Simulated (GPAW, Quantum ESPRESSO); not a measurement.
# Near-edge structure at the Al K edge of AlWO4 (Cmmm), part 2 of 5

Aim: the Al K edge of AlWO4 (Cmmm) by two routes, a Lanczos recursion (XSpectra) and a sum over empty bands (GPAW), to see which features are robust.

Quantum ESPRESSO 7.5 and GPAW 26.7.0; core-hole supercells, plane-wave PAW LDA.

So far. Step 2 (The field without a hole (Quantum ESPRESSO)): The mesh shows no gap, so the system is treated as a metal and the core electron is put at the Fermi level (neutral cell). Step 3 (Spectrum without a core hole, Al atom 2 (Quantum …): Main maxima below 24 eV (height): 0.8 eV (0.14), 12.7 eV (2.92), 14.0 eV (2.92) and 18.7 eV (1.37). A K edge sees empty p states on the absorber.

## (6) The atom with a core hole (Quantum ESPRESSO)

Level of this step: all-electron atom with a core hole and its PAW potential, LDA, scalar-relativistic (Quantum ESPRESSO).

The frozen core must hold the hole, so the absorber gets a data set of its own.

File Al.lda-nl-kjpaw-1sch.ld1.in:

```
&input
   title='Al', zed=13., rel=1, iswitch=3, dft='PZ',
   config='1s1 2s2 2p6 3s2 3p2 3d-1'
/
&inputp
   file_pseudopw='Al.lda-nl-kjpaw-1sch.UPF', author='',
   lpaw=.true.,
   pseudotype=3,
   lloc=2,
   which_augfun='PSQ',
   rmatch_augfun_nc=.true.,
   nlcc=.true.,
   new_core_ps=.true.,
   rcore=1.8,
   tm=.true.,
   zval=4,
   lgipaw_reconstruction=.true., use_paw_as_gipaw=.true.
/
5
3S  1  0  2.00  0.00  1.50  1.90  0.0
3S  1  0  0.00  6.00  1.50  1.90  0.0
3P  2  1  2.00  0.00  1.50  1.90  0.0
3P  2  1  0.00  3.50  1.50  1.90  0.0
3D  3  2  0.00  1.00  1.90  1.90  0.0
```

Launch:

```sh
$ ld1.x < Al.lda-nl-kjpaw-1sch.ld1.in > Al.lda-nl-kjpaw-1sch.ld1.out
```

Output:

```text
     [... banner and references ...]
PAW data will be used for GIPAW calculation
     --------------------------- All-electron run ----------------------------

     Al
     scalar relativistic calculation

     atomic number is 13.00
     dft =PZ   lsd =0 sic =0 latt =0  beta=0.20 tr2=1.0E-14
     Exchange-correlation= PZ
                           (   1   1   0   0   0   0   0)
     mesh =1135 r(mesh) = 100.48924 a.u. xmin = -7.00 dx = 0.01250
     1 Ry =  13.60569312 eV, c = 137.03599908

     n l     nl                  e(Ry)          e(Ha)          e(eV)
     1 0     1S 1( 1.00)      -120.0221       -60.0110     -1632.9833
     2 0     2S 1( 2.00)        -9.6753        -4.8377      -131.6398
     2 1     2P 1( 6.00)        -7.0820        -3.5410       -96.3550
[...]
final scf error:  7.7E-15 reached in  27 iterations

     Etot =    -368.483799 Ry,    -184.241899 Ha,   -5013.477488 eV

     Ekin =     368.369951 Ry,     184.184976 Ha,    5011.928511 eV
     Encl =    -901.648541 Ry,    -450.824271 Ha,  -12267.553359 eV
     Eh   =     193.683317 Ry,      96.841659 Ha,    2635.195779 eV
     Exc  =     -28.888526 Ry,     -14.444263 Ha,    -393.048418 eV

     normalization and overlap integrals

     s(1S/1S) =  1.000000  <r> =   0.1179  <r2> =    0.0187  r(max) =   0.0779
     s(1S/2S) = -0.000713
     s(1S/3S) = -0.000202
     s(2S/2S) =  1.000000  <r> =   0.5898  <r2> =    0.4157  r(max) =   0.4712
     s(2S/3S) = -0.000104
     s(2P/2P) =  1.000000  <r> =   0.5405  <r2> =    0.3685  r(max) =   0.3906
     s(2P/3P) = -0.000071
     s(3S/3S) =  1.000000  <r> =   2.2119  <r2> =    5.7116  r(max) =   1.8177
     s(3P/3P) =  1.000000  <r> =   2.7694  <r2> =    9.2335  r(max) =   2.1384

[...]
final scf error:  7.7E-15 reached in  27 iterations

     Etot =    -368.483799 Ry,    -184.241899 Ha,   -5013.477488 eV

     Ekin =     368.369951 Ry,     184.184976 Ha,    5011.928511 eV
     Encl =    -901.648541 Ry,    -450.824271 Ha,  -12267.553359 eV
     Eh   =     193.683317 Ry,      96.841659 Ha,    2635.195779 eV
     Exc  =     -28.888526 Ry,     -14.444263 Ha,    -393.048418 eV

     normalization and overlap integrals

     s(1S/1S) =  1.000000  <r> =   0.1179  <r2> =    0.0187  r(max) =   0.0779
     s(1S/2S) = -0.000713
     s(1S/3S) = -0.000202
     s(2S/2S) =  1.000000  <r> =   0.5898  <r2> =    0.4157  r(max) =   0.4712
     s(2S/3S) = -0.000104
     s(2P/2P) =  1.000000  <r> =   0.5405  <r2> =    0.3685  r(max) =   0.3906
     s(2P/3P) = -0.000071
     s(3S/3S) =  1.000000  <r> =   2.2119  <r2> =    5.7116  r(max) =   1.8177
     s(3P/3P) =  1.000000  <r> =   2.7694  <r2> =    9.2335  r(max) =   2.1384

     ------------------------ End of All-electron run ------------------------

     ---------------------- Testing the pseudopotential ----------------------

     Al
     scalar relativistic calculation

     atomic number is 13.00   valence charge is  4.00
     dft = SLA  PZ   NOGX NOGC   lsd =0 sic =0 latt =0  beta=0.20 tr2=1.0E-14
     mesh =1135 r(mesh) = 100.48924 xmin = -7.00 dx = 0.01250

     n l     nl             e AE (Ry)        e PS (Ry)    De AE-PS (Ry)
     1 0     3S   1( 2.00)       -0.76511       -0.76512        0.00000
     2 1     3P   1( 2.00)       -0.31467       -0.31467        0.00000

     eps = 9.0E-16  iter =  3

     Etot =    -368.483799 Ry,    -184.241899 Ha,   -5013.477488 eV
     Etotps =   -33.854001 Ry,     -16.927001 Ha,    -460.607151 eV

     Ekin =      10.385274 Ry,       5.192637 Ha,     141.298852 eV
     Encl =     -21.201173 Ry,     -10.600586 Ha,    -288.456650 eV
     Ehrt =       5.850422 Ry,       2.925211 Ha,      79.599050 eV
     Ecxc =     -28.888525 Ry,     -14.444262 Ha,    -393.048403 eV
     (Ecc =      -0.391653 Ry,      -0.195827 Ha,      -5.328711 eV)

     ---------------------- End of pseudopotential test ----------------------
```

Run time: 0.69 s. Hardware: 1 MPI rank of Arm Neoverse V1, shared host; peak memory 0.12 GiB.

Removing the core electron and adding it to the valence shell costs the free atom 1565.2 eV.

## (7) Supercell with XCH, Al atom 2 (Quantum ESPRESSO)

The holes are 6.6 Å apart. The excited electron is kept in the cell, where it fills the lowest empty states and screens the hole.

File scf.in:

```
&control
   calculation='scf', prefix='x', pseudo_dir='../pp', outdir='tmp', tprnfor=.true.
/
&system
   ibrav=0, nat=30, ntyp=4, nbnd=127
   ecutwfc=50, ecutrho=410
   occupations='smearing', smearing='mv', degauss=0.015
/
&electrons
   conv_thr=3.0e-07, electron_maxstep=120
   mixing_beta=0.5
/
ATOMIC_SPECIES
W 1.0 W.lda-spn-kjpaw.UPF
Al0 1.0 Al.lda-nl-kjpaw-1sch.UPF
Al 1.0 Al.lda-nl-kjpaw.UPF
O 1.0 O.lda-n-kjpaw.UPF
CELL_PARAMETERS angstrom
  0.00000000 6.64345056 0.00000000
  -6.34346862 0.00000000 2.82216346
  3.17173431 -3.32172528 5.64432692
ATOMIC_POSITIONS crystal
W    0.10000000 0.10000000 0.20000000
W    0.30000000 0.30000000 0.60000000
W    0.70000000 0.70000000 0.40000000
W    0.50000000 0.50000000 0.00000000
W    0.90000000 0.90000000 0.80000000
Al0  0.10000000 0.60000000 0.20000000
Al   0.30000000 0.80000000 0.60000000
Al   0.70000000 0.20000000 0.40000000
Al   0.50000000 0.00000000 0.00000000
Al   0.90000000 0.40000000 0.80000000
O    0.38470739 0.60000000 0.20000000
O    0.58470739 0.80000000 0.60000000
O    0.98470739 0.20000000 0.40000000
O    0.78470739 0.00000000 0.00000000
O    0.18470739 0.40000000 0.80000000
O    0.81529261 0.60000000 0.20000000
O    0.01529261 0.80000000 0.60000000
O    0.41529261 0.20000000 0.40000000
O    0.21529261 0.00000000 0.00000000
O    0.61529261 0.40000000 0.80000000
O    0.23965927 0.54136292 0.47931854
O    0.43965927 0.74136292 0.87931854
O    0.83965927 0.14136292 0.67931854
O    0.63965927 0.94136292 0.27931854
O    0.03965927 0.34136292 0.07931854
O    0.16034073 0.85863708 0.32068146
O    0.36034073 0.05863708 0.72068146
O    0.76034073 0.45863708 0.52068146
O    0.56034073 0.25863708 0.12068146
O    0.96034073 0.65863708 0.92068146
K_POINTS automatic
4 4 4 0 0 0
```

Launch:

```sh
$ OMP_NUM_THREADS=1 mpirun --oversubscribe --bind-to none -np 4 pw.x -nk 4 -in scf.in > scf.out
```

Output:

```text
     [... banner and references ...]
[banner, memory and clock lines left out]
using ibrav=0 with symmetry is DISCOURAGED, use correct ibrav instead

     G-vector sticks info

     bravais-lattice index     =            0
     lattice parameter (alat)  =      12.5543  a.u.
     unit-cell volume          =    2006.5005 (a.u.)^3
     number of atoms/cell      =           30
     number of atomic types    =            4
     number of electrons       =       206.00
     number of Kohn-Sham states=          127
     kinetic-energy cutoff     =      50.0000  Ry
     charge density cutoff     =     410.0000  Ry
     scf convergence threshold =      3.0E-07
     mixing beta               =       0.5000
     number of iterations used =            8  plain     mixing
     Exchange-correlation= SLA  PZ   NOGX NOGC
                           (   1   1   0   0   0   0   0)

     celldm(1)=  12.554302  celldm(2)=   0.000000  celldm(3)=   0.000000
     celldm(4)=   0.000000  celldm(5)=   0.000000  celldm(6)=   0.000000

     crystal axes: (cart. coord. in units of alat)
               a(1) = (   0.000000   1.000000   0.000000 )
               a(2) = (  -0.954845   0.000000   0.424804 )
               a(3) = (   0.477423  -0.500000   0.849608 )

     reciprocal axes: (cart. coord. in units 2 pi/alat)
               b(1) = (  0.209458  1.000000  0.470806 )
               b(2) = ( -0.837832  0.000000  0.470806 )
               b(3) = (  0.418916 -0.000000  0.941611 )

     ../pp/W.lda-spn-kjpaw.UPF
     Pseudo is Projector augmented-wave + core cor, Zval = 14.0
     Shape of augmentation charge: PSQ
     Using radial grid of 1273 points,  6 beta functions with:
[...]
Davidson diagonalization with overlap
     ethr =  2.62E-10,  avg # of iterations =  1.0

     End of self-consistent calculation

          k = 0.0000 0.0000 0.0000 ( 11999 PWs)   bands (ev):

   -64.2085 -64.1987 -64.1880 -64.1711 -64.1443 -28.7392 -28.7082 -28.6890
   -28.6714 -28.6488 -28.6247 -28.6035 -28.3057 -28.3033 -28.2773 -28.2552
   -28.2505 -28.1755 -28.1580 -28.0067  -9.6803  -8.6054  -8.5684  -8.0219
[...]
12.4893  12.5301  12.5983  12.7041  12.7856  13.2804  13.5289  13.6423
    13.6752  14.1599  14.1662  15.5122  16.5555  16.7474  16.7863  16.9750
    17.1176  17.2880  17.5473  17.6618  17.8949  18.1960  18.3367

     [... bands of 23 further k-points ...]

     the Fermi energy is    12.1150 ev

!    total energy              =   -4709.60354602 Ry
     total all-electron energy =   -166634.939748 Ry
     estimated scf accuracy    <       0.00000013 Ry
     smearing contrib. (-TS)   =      -0.00432444 Ry
     internal energy E=F+TS    =   -4709.59922157 Ry

     The total energy is F=E-TS. E is the sum of the following terms:
     one-electron contribution =    -367.40875032 Ry
     hartree contribution      =     316.93709522 Ry
     xc contribution           =    -360.84969481 Ry
     ewald contribution        =   -1030.60053734 Ry
     one-center paw contrib.   =   -3267.67733432 Ry

     convergence has been achieved in  20 iterations

     Forces acting on atoms (cartesian axes, Ry/au):

     atom    1 type  1   force =     0.00002156    0.00000000   -0.00012636
     atom    2 type  1   force =     0.05459900    0.00000000   -0.01312506
     atom    3 type  1   force =    -0.00339564    0.00000000    0.02500304
[...]
atom   29 type  4   force =    -0.02171797    0.00000000    0.00208673
     atom   30 type  4   force =     0.06339558    0.00000000    0.05513523

     Total force =     0.225677     Total SCF correction =     0.001462

     XML data file, charge density, pseudopotentials, collected wavefunctions
```

Wall time 9.4 min (4 MPI ranks); peak memory 0.62 GiB.

Energy with the hole: -2267183.854 eV, cores included.

(Continued in part 3 of 5.)

[Banner, clock and machine lines of the logs are left out without a mark of their own.]

[Logs are printed without paths, hosts, clocks, repeated set-up lines and the standing remarks that a program may print on its own settings, such as how far it seeks lower states.]

[Hosts, paths, dates, database ids (printed as entryN), source tags and the programs' standing remarks are cut or masked in the printed files.]

[Lists of maxima count a maximum above −3 eV only where it reaches 4 % of the highest in the window and stands out from its surroundings by 2 % of it (1.5 % where it reaches 55 %); shoulders and weaker maxima are passed over, and of the rest the first, up to two pre-edge ones and the few strongest are named.]
